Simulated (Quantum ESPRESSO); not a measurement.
# Monolayer H-WTe2: surface electronic structure, part 2 of 10

Aim: the bands that angle-resolved photoemission would see on monolayer H-WTe2, and the vacuum level. Spin–orbit coupling is left out of the bands unless a step names it.

Quantum ESPRESSO 7.5; DFT, PBEsol, plane waves, ultrasoft GBRV pseudopotentials, scalar-relativistic.

So far, gap on the k-mesh (eV): step 2 (the crystal that the slab is cut from) 0.935.

### 3. Relaxation

System of this step: Te2W. The cell holds 3 atoms: 2 Te and 1 W. Its edges and angles: a = 3.562 Å, b = 3.562 Å, c = 18.588 Å, α = 90.0°, β = 90.0°, γ = 120.0°. It derives from Te2W. How the cell was made: sheets cut from a layered crystal; 1 sheet. Regions: L1, 1 atom (1 Te); L2, 1 atom (1 W); L3, 1 atom (1 Te). Vacuum lies along c.

The cut or typed positions aren't at rest, and spectra shift with geometry, so the relaxation comes first. A dispersion term is on.

The input, relax.in:

```
&control
  calculation = 'vc-relax'
  prefix = 'pes'
  outdir = './tmp'
  pseudo_dir = './pp'
  tprnfor = .true.
  nstep = 45
  forc_conv_thr = 0.00117
/
&system
  ibrav = 0
  nat = 3
  ntyp = 2
  ecutwfc = 40.0
  ecutrho = 200.0
  occupations = 'smearing'
  nbnd = 21
  smearing = 'fd'
  degauss = 0.00147
  vdw_corr = 'dft-d3'
  dftd3_version = 4
/
&electrons
  conv_thr = 1.8e-08
  mixing_beta = 0.3
  electron_maxstep = 120
  mixing_mode = 'local-TF'
/
&ions
/
&cell
  cell_dofree = '2Dxy'
/
ATOMIC_SPECIES
Te 127.6000 te_pbesol_v1.uspp.F.UPF
W 183.8400 w_pbesol_v1.2.uspp.F.UPF
CELL_PARAMETERS angstrom
 3.561546648 0.000000000 0.000000000
 -1.780773324 3.084389874 0.000000000
 0.000000000 0.000000000 18.587538115
ATOMIC_POSITIONS crystal
Te 0.666666667 0.333333333 0.596503854
W 0.333333333 0.666666667 0.500000000
Te 0.666666667 0.333333333 0.403496146
K_POINTS automatic
6 6 1 0 0 0
```

Command:

```sh
OMP_NUM_THREADS=1 mpirun -n 4 pw.x -nk 4 -in relax.in > relax.out
```

Output:

```text
[banner, memory and clock lines left out]
Program PWSCF v.7.5 starts

          URL

     Message from routine setup:
     using ibrav=0 with symmetry is DISCOURAGED, use correct ibrav instead

     G-vector sticks info

     bravais-lattice index     =            0
     lattice parameter (alat)  =       6.7303  a.u.
     unit-cell volume          =    1377.9275 (a.u.)^3
     number of atoms/cell      =            3
     number of atomic types    =            2
     number of electrons       =        26.00
     number of Kohn-Sham states=           21
     kinetic-energy cutoff     =      40.0000  Ry
     charge density cutoff     =     200.0000  Ry
     scf convergence threshold =      1.8E-08
     mixing beta               =       0.3000
     number of iterations used =            8  local-TF  mixing
     energy convergence thresh.=      1.0E-04
     force convergence thresh. =      1.2E-03
     press convergence thresh. =      5.0E-01
     Exchange-correlation= SLA  PW   PSX  PSC
                           (   1   4  10   8   0   0   0)
     nstep                     =           45

     celldm(1)=   6.730348  celldm(2)=   0.000000  celldm(3)=   0.000000
     celldm(4)=   0.000000  celldm(5)=   0.000000  celldm(6)=   0.000000

     crystal axes: (cart. coord. in units of alat)
               a(1) = (   1.000000   0.000000   0.000000 )
               a(2) = (  -0.500000   0.866025   0.000000 )
               a(3) = (   0.000000   0.000000   5.218951 )

     reciprocal axes: (cart. coord. in units 2 pi/alat)
               b(1) = (  1.000000  0.577350 -0.000000 )
               b(2) = (  0.000000  1.154701  0.000000 )
               b(3) = (  0.000000 -0.000000  0.191609 )

     PseudoPot. # 1 for Te read from file:
     ./pp/te_pbesol_v1.uspp.F.UPF
     Pseudo is Ultrasoft + core correction, Zval =  6.0
     Generated by new atomic code, or converted to UPF format
     Using radial grid of  891 points,  5 beta functions with:
                l(1) =   0
                l(2) =   0
                l(3) =   1
                l(4) =   1
                l(5) =   2
     Q(r) pseudized with  6 coefficients,  rinner =    1.800   1.800   1.800
                                                       1.800   1.800

     PseudoPot. # 2 for W  read from file:
     ./pp/w_pbesol_v1.2.uspp.F.UPF
     Pseudo is Ultrasoft + core correction, Zval = 14.0
     Generated by new atomic code, or converted to UPF format
     Using radial grid of  923 points,  8 beta functions with:
                l(1) =   0
                l(2) =   0
                l(3) =   0
                l(4) =   1
                l(5) =   1
                l(6) =   2
                l(7) =   2
                l(8) =   3
     Q(r) pseudized with  6 coefficients,  rinner =    1.350   1.350   1.350
                                                       1.350   1.350   1.350
                                                       1.350

     atomic species   valence    mass     pseudopotential
     Te                6.00   127.60000     Te( 1.00)
     W                14.00   183.84000     W ( 1.00)

     12 Sym. Ops. (no inversion) found

   Cartesian axes

     site n.     atom                  positions (alat units)
         1        Te     tau(   1) = (   0.5000000   0.2886751   3.1131245  )
         2        W      tau(   2) = (  -0.0000000   0.5773503   2.6094756  )
         3        Te     tau(   3) = (   0.5000000   0.2886751   2.1058267  )

     DFT-D3 Dispersion Correction (3-body terms):
       Reference C6 values for interpolation:

         atom   Coordination number   C6
         Te         0.000           851.07
         Te         0.981           850.20
         Te         1.964           837.16
         W          0.000          1628.72
         W          1.929          1086.81
         W         10.915           796.19

       Values used:

         atom   Coordination number  R0_AB[au]  C6      C8
         Te         4.487            3.676    837.16  84978.05
         W          7.194            3.766    796.19 128250.55
         Te         4.487            3.676    837.16  84978.05

         Molecular C6 ( Ry / a.u.^6 ) =      7408.31

     number of k points=     7  Fermi-Dirac smearing, width (Ry)=  0.0015
                       cart. coord. in units 2pi/alat
        k(    1) = (   0.0000000   0.0000000   0.0000000), wk =   0.0555556
        k(    2) = (   0.0000000   0.1924501   0.0000000), wk =   0.3333333
        k(    3) = (   0.0000000   0.3849002   0.0000000), wk =   0.3333333
        k(    4) = (   0.0000000  -0.5773503   0.0000000), wk =   0.1666667
        k(    5) = (   0.1666667   0.2886751   0.0000000), wk =   0.3333333
        k(    6) = (   0.1666667   0.4811252   0.0000000), wk =   0.6666667
        k(    7) = (   0.3333333   0.5773503   0.0000000), wk =   0.1111111

     Dense  grid:    65811 G-vectors     FFT dimensions: (  32,  32, 160)

     Smooth grid:    47235 G-vectors     FFT dimensions: (  27,  27, 144)

     Initial potential from superposition of free atoms

     starting charge      25.8993, renormalised to      26.0000

     negative rho (up, down):  6.391E-02 0.000E+00
     Starting wfcs are   21 randomized atomic wfcs

     per-process dynamical memory:    65.7 Mb

     Self-consistent Calculation

     iteration #  1     ecut=    40.00 Ry     beta= 0.30
     Davidson diagonalization with overlap
     ethr =  1.00E-02,  avg # of iterations =  6.6

     Threshold (ethr) on eigenvalues was too large:
     Diagonalizing with lowered threshold

     Davidson diagonalization with overlap
     ethr =  5.39E-04,  avg # of iterations =  3.6

     negative rho (up, down):  6.417E-02 0.000E+00

     total energy              =    -212.00679229 Ry
     estimated scf accuracy    <       0.14472561 Ry

     iteration #  2     ecut=    40.00 Ry     beta= 0.30
     Davidson diagonalization with overlap
     ethr =  5.57E-04,  avg # of iterations =  1.0

     negative rho (up, down):  6.579E-02 0.000E+00

     total energy              =    -211.98047823 Ry
     estimated scf accuracy    <       0.09058388 Ry

     iteration #  3     ecut=    40.00 Ry     beta= 0.30
     Davidson diagonalization with overlap
     ethr =  3.48E-04,  avg # of iterations =  1.9

     negative rho (up, down):  6.587E-02 0.000E+00

     total energy              =    -211.98779211 Ry
     estimated scf accuracy    <       0.00689652 Ry

     iteration #  4     ecut=    40.00 Ry     beta= 0.30
     Davidson diagonalization with overlap
     ethr =  2.65E-05,  avg # of iterations =  6.3

     negative rho (up, down):  6.653E-02 0.000E+00

[...]
atomic species   valence    mass     pseudopotential
     Te                6.00   127.60000     Te( 1.00)
     W                14.00   183.84000     W ( 1.00)

     12 Sym. Ops. (no inversion) found

   Cartesian axes

     site n.     atom                  positions (alat units)
         1        Te     tau(   1) = (   0.4847347   0.2798617   3.1241742  )
         2        W      tau(   2) = (  -0.0000000   0.5597234   2.6094756  )
         3        Te     tau(   3) = (   0.4847347   0.2798617   2.0947770  )

     DFT-D3 Dispersion Correction (3-body terms):
       Reference C6 values for interpolation:

         atom   Coordination number   C6
         Te         0.000           851.07
         Te         0.981           850.20
         Te         1.964           837.16
         W          0.000          1628.72
         W          1.929          1086.81
         W         10.915           796.19

       Values used:

         atom   Coordination number  R0_AB[au]  C6      C8
         Te         5.010            3.676    837.16  84978.05
         W          7.792            3.766    796.19 128250.55
         Te         5.010            3.676    837.16  84978.05

         Molecular C6 ( Ry / a.u.^6 ) =      7408.31

     number of k points=     7  Fermi-Dirac smearing, width (Ry)=  0.0015
                       cart. coord. in units 2pi/alat
        k(    1) = (   0.0000000   0.0000000   0.0000000), wk =   0.0555556
        k(    2) = (  -0.0000000   0.1985107   0.0000000), wk =   0.3333333
        k(    3) = (  -0.0000000   0.3970215   0.0000000), wk =   0.3333333
        k(    4) = (   0.0000000  -0.5955322   0.0000000), wk =   0.1666667
        k(    5) = (   0.1719153   0.2977661   0.0000000), wk =   0.3333333
        k(    6) = (   0.1719153   0.4962769   0.0000000), wk =   0.6666667
        k(    7) = (   0.3438307   0.5955322   0.0000000), wk =   0.1111111

     Dense  grid:    61917 G-vectors     FFT dimensions: (  30,  30, 160)

     Smooth grid:    44175 G-vectors     FFT dimensions: (  27,  27, 144)

     Initial potential from superposition of free atoms

     starting charge      25.8993, renormalised to      26.0000

[...]
Starting wfcs are   21 randomized atomic wfcs

     per-process dynamical memory:    82.8 Mb

     Self-consistent Calculation

[...]
c_bands:  1 eigenvalues not converged
[...]
total energy              =    -211.99110897 Ry
[...]
iteration #  9     ecut=    40.00 Ry     beta= 0.30
     Davidson diagonalization with overlap
     ethr =  1.09E-06,  avg # of iterations =  5.1

[...]
total energy              =    -211.99117299 Ry
     estimated scf accuracy    <       0.00001479 Ry

     iteration # 10     ecut=    40.00 Ry     beta= 0.30
     Davidson diagonalization with overlap
     ethr =  5.69E-08,  avg # of iterations =  3.6

[...]
total energy              =    -211.99118132 Ry
     estimated scf accuracy    <       0.00001078 Ry

     iteration # 11     ecut=    40.00 Ry     beta= 0.30
     Davidson diagonalization with overlap
     ethr =  4.15E-08,  avg # of iterations =  3.4

     negative rho (up, down):  6.810E-02 0.000E+00

     total energy              =    -211.99118237 Ry
     estimated scf accuracy    <       0.00000013 Ry

     iteration # 12     ecut=    40.00 Ry     beta= 0.30
     Davidson diagonalization with overlap
     ethr =  4.85E-10,  avg # of iterations =  3.9

     negative rho (up, down):  6.808E-02 0.000E+00

     total energy              =    -211.99118244 Ry
     estimated scf accuracy    <       0.00000011 Ry

     iteration # 13     ecut=    40.00 Ry     beta= 0.30
     Davidson diagonalization with overlap
     ethr =  4.27E-10,  avg # of iterations =  2.0

     negative rho (up, down):  6.809E-02 0.000E+00

     total energy              =    -211.99118246 Ry
     estimated scf accuracy    <       0.00000001 Ry

     iteration # 14     ecut=    40.00 Ry     beta= 0.30
     Davidson diagonalization with overlap
     ethr =  5.50E-11,  avg # of iterations =  2.0

     negative rho (up, down):  6.809E-02 0.000E+00

     total energy              =    -211.99118246 Ry
     estimated scf accuracy    <          6.6E-10 Ry

     iteration # 15     ecut=    40.00 Ry     beta= 0.30
     Davidson diagonalization with overlap
     ethr =  2.55E-12,  avg # of iterations =  2.7

     negative rho (up, down):  6.809E-02 0.000E+00

     total energy              =    -211.99118246 Ry
     estimated scf accuracy    <          4.1E-10 Ry

     iteration # 16     ecut=    40.00 Ry     beta= 0.30
     Davidson diagonalization with overlap
     ethr =  1.57E-12,  avg # of iterations =  1.1

     negative rho (up, down):  6.809E-02 0.000E+00

     End of self-consistent calculation

          k = 0.0000 0.0000 0.0000 (  5603 PWs)   bands (ev):

[...]
4.8018   4.9917   5.4613   5.9729   7.2919

          k =-0.0000 0.1985 0.0000 (  5557 PWs)   bands (ev):

[...]
4.9169   5.5142   5.9576   6.4797   8.0959

          k =-0.0000 0.3970 0.0000 (  5524 PWs)   bands (ev):

[...]
5.2251   6.0427   6.7811   6.9891   7.6607

          k = 0.0000-0.5955 0.0000 (  5486 PWs)   bands (ev):

   -72.6998 -36.9755 -36.9440 -36.8732  -9.8076  -9.5335  -5.0992  -3.9822
    -2.5797  -1.2551  -0.8498   0.1041   0.8711   3.2225   3.2669   4.2578
     4.5800   5.2615   6.7671   7.5325   8.0186

          k = 0.1719 0.2978 0.0000 (  5551 PWs)   bands (ev):

   -72.7017 -36.9542 -36.9194 -36.8679 -11.0022 -10.2568  -3.4806  -2.8137
    -2.1909  -1.6160  -0.5809   0.0402   0.6118   2.4477   3.2813   3.4051
     5.0238   6.3786   6.9079   7.3026   7.8678

          k = 0.1719 0.4963 0.0000 (  5524 PWs)   bands (ev):

   -72.6998 -36.9589 -36.9441 -36.8906  -9.8751  -9.5475  -4.4460  -3.6278
    -2.5139  -1.8828  -1.3638  -0.6509   0.7979   2.8941   3.4743   3.6510
     5.1854   5.4313   7.7492   7.9381   8.3016

          k = 0.3438 0.5955 0.0000 (  5490 PWs)   bands (ev):

   -72.6991 -36.9420 -36.9407 -36.9279  -9.4053  -9.2487  -4.1040  -3.8765
    -3.1672  -2.3055  -2.0647  -0.8727   1.1874   2.5524   3.0266   4.2271
     5.2638   6.0028   6.2628   8.2156   9.6085

     the Fermi energy is     1.7311 ev

!    total energy              =    -211.99118246 Ry
     estimated scf accuracy    <          1.1E-10 Ry
     smearing contrib. (-TS)   =      -0.00000000 Ry
     internal energy E=F+TS    =    -211.99118246 Ry

     The total energy is F=E-TS. E is the sum of the following terms:
     one-electron contribution =    -788.94945396 Ry
     hartree contribution      =     395.64600128 Ry
     xc contribution           =     -69.86210143 Ry
     ewald contribution        =     251.25218263 Ry
     DFT-D3 Dispersion         =      -0.07781098 Ry

     convergence has been achieved in  16 iterations

     negative rho (up, down):  6.809E-02 0.000E+00

     Forces acting on atoms (cartesian axes, Ry/au):

     atom    1 type  1   force =    -0.00000000    0.00000000    0.00008317
     atom    2 type  2   force =     0.00000000    0.00000000    0.00000000
     atom    3 type  1   force =     0.00000000   -0.00000000   -0.00008317

     Total force =     0.000118     Total SCF correction =     0.000025
     SCF correction compared to forces is large: reduce conv_thr to get better values

     Computing stress (Cartesian axis) and pressure

     negative rho (up, down):  6.809E-02 0.000E+00
          total   stress  (Ry/bohr**3)                   (kbar)     P=       -1.35
  -0.00000301   0.00000000   0.00000000           -0.44        0.00        0.00
   0.00000000  -0.00000301   0.00000000            0.00       -0.44        0.00
   0.00000000  -0.00000000  -0.00002153            0.00       -0.00       -3.17

     XML data file, charge density, pseudopotentials, collected wavefunctions

                                        0.00s GPU  (     808 calls)
```

It took 1.8 min on 4 MPI ranks of Arm Neoverse V2, shared host; 7.2 min of CPU time.

The steps of the relaxation:

```
step  energy less that of the first step (eV)  largest force (eV/Å)  volume (Å³)
   1                                   0.0000                0.0799       204.19
   2                                  -0.0151                0.0158       202.85
   3                                  -0.0289                0.0942       201.38
   4                                  -0.0455                0.1760       199.19
   5                                  -0.0623                0.2478       195.92
   6                                  -0.0708                0.2441       192.38
   7                                  -0.0729                0.1691       191.91
   8                                  -0.0744                0.0610       191.83
   9                                  -0.0747                0.0010       191.91
  10                                  -0.0539                0.0021       191.91
```

```
cell as run  before  after  change
      a (Å)   3.562  3.453  -3.1 %
      b (Å)   3.562  3.453  -3.1 %
```

The atoms that moved most (Å, along periodic axes as changes of fractional coordinates times the final cell, across vacuum about the mean position):

```
atom     dx     dy      dz  length
 Te1  0.000  0.000   0.039   0.039
 Te3  0.000  0.000  -0.039   0.039
```

The relaxed structure:

```xyz
3
Lattice="3.4528 0.0000 0.0000 -1.7264 2.9902 0.0000 0.0000 0.0000 18.5875" Properties=species:S:1:pos:R:3
Te    1.7264    0.9967   11.1269
W     0.0000    1.9935    9.2938
Te    1.7264    0.9967    7.4606
```

This step gave:

```yaml
free_energy: -2884.2870 eV
fermi_energy: 1.731 eV
pressure: -0.135 GPa
gap_on_the_k_mesh: 1.260 eV
```

The relaxation ends with a largest force of 0.0021 eV/Å.

[end of part 2 of 10]

[Logs are printed without paths, hosts, clocks, repeated set-up lines and the standing remarks that a program may print on its own settings, such as how far it seeks lower states.]

[Hosts, paths, dates, database ids (printed as entryN), source tags and the programs' standing remarks are cut or masked in the printed files.]

[Maps of the electrostatic potential energy from the unnamed code leave out the sawtooth potential of an applied field or a dipole correction, so their vacuum need not be flat; work functions include it.]
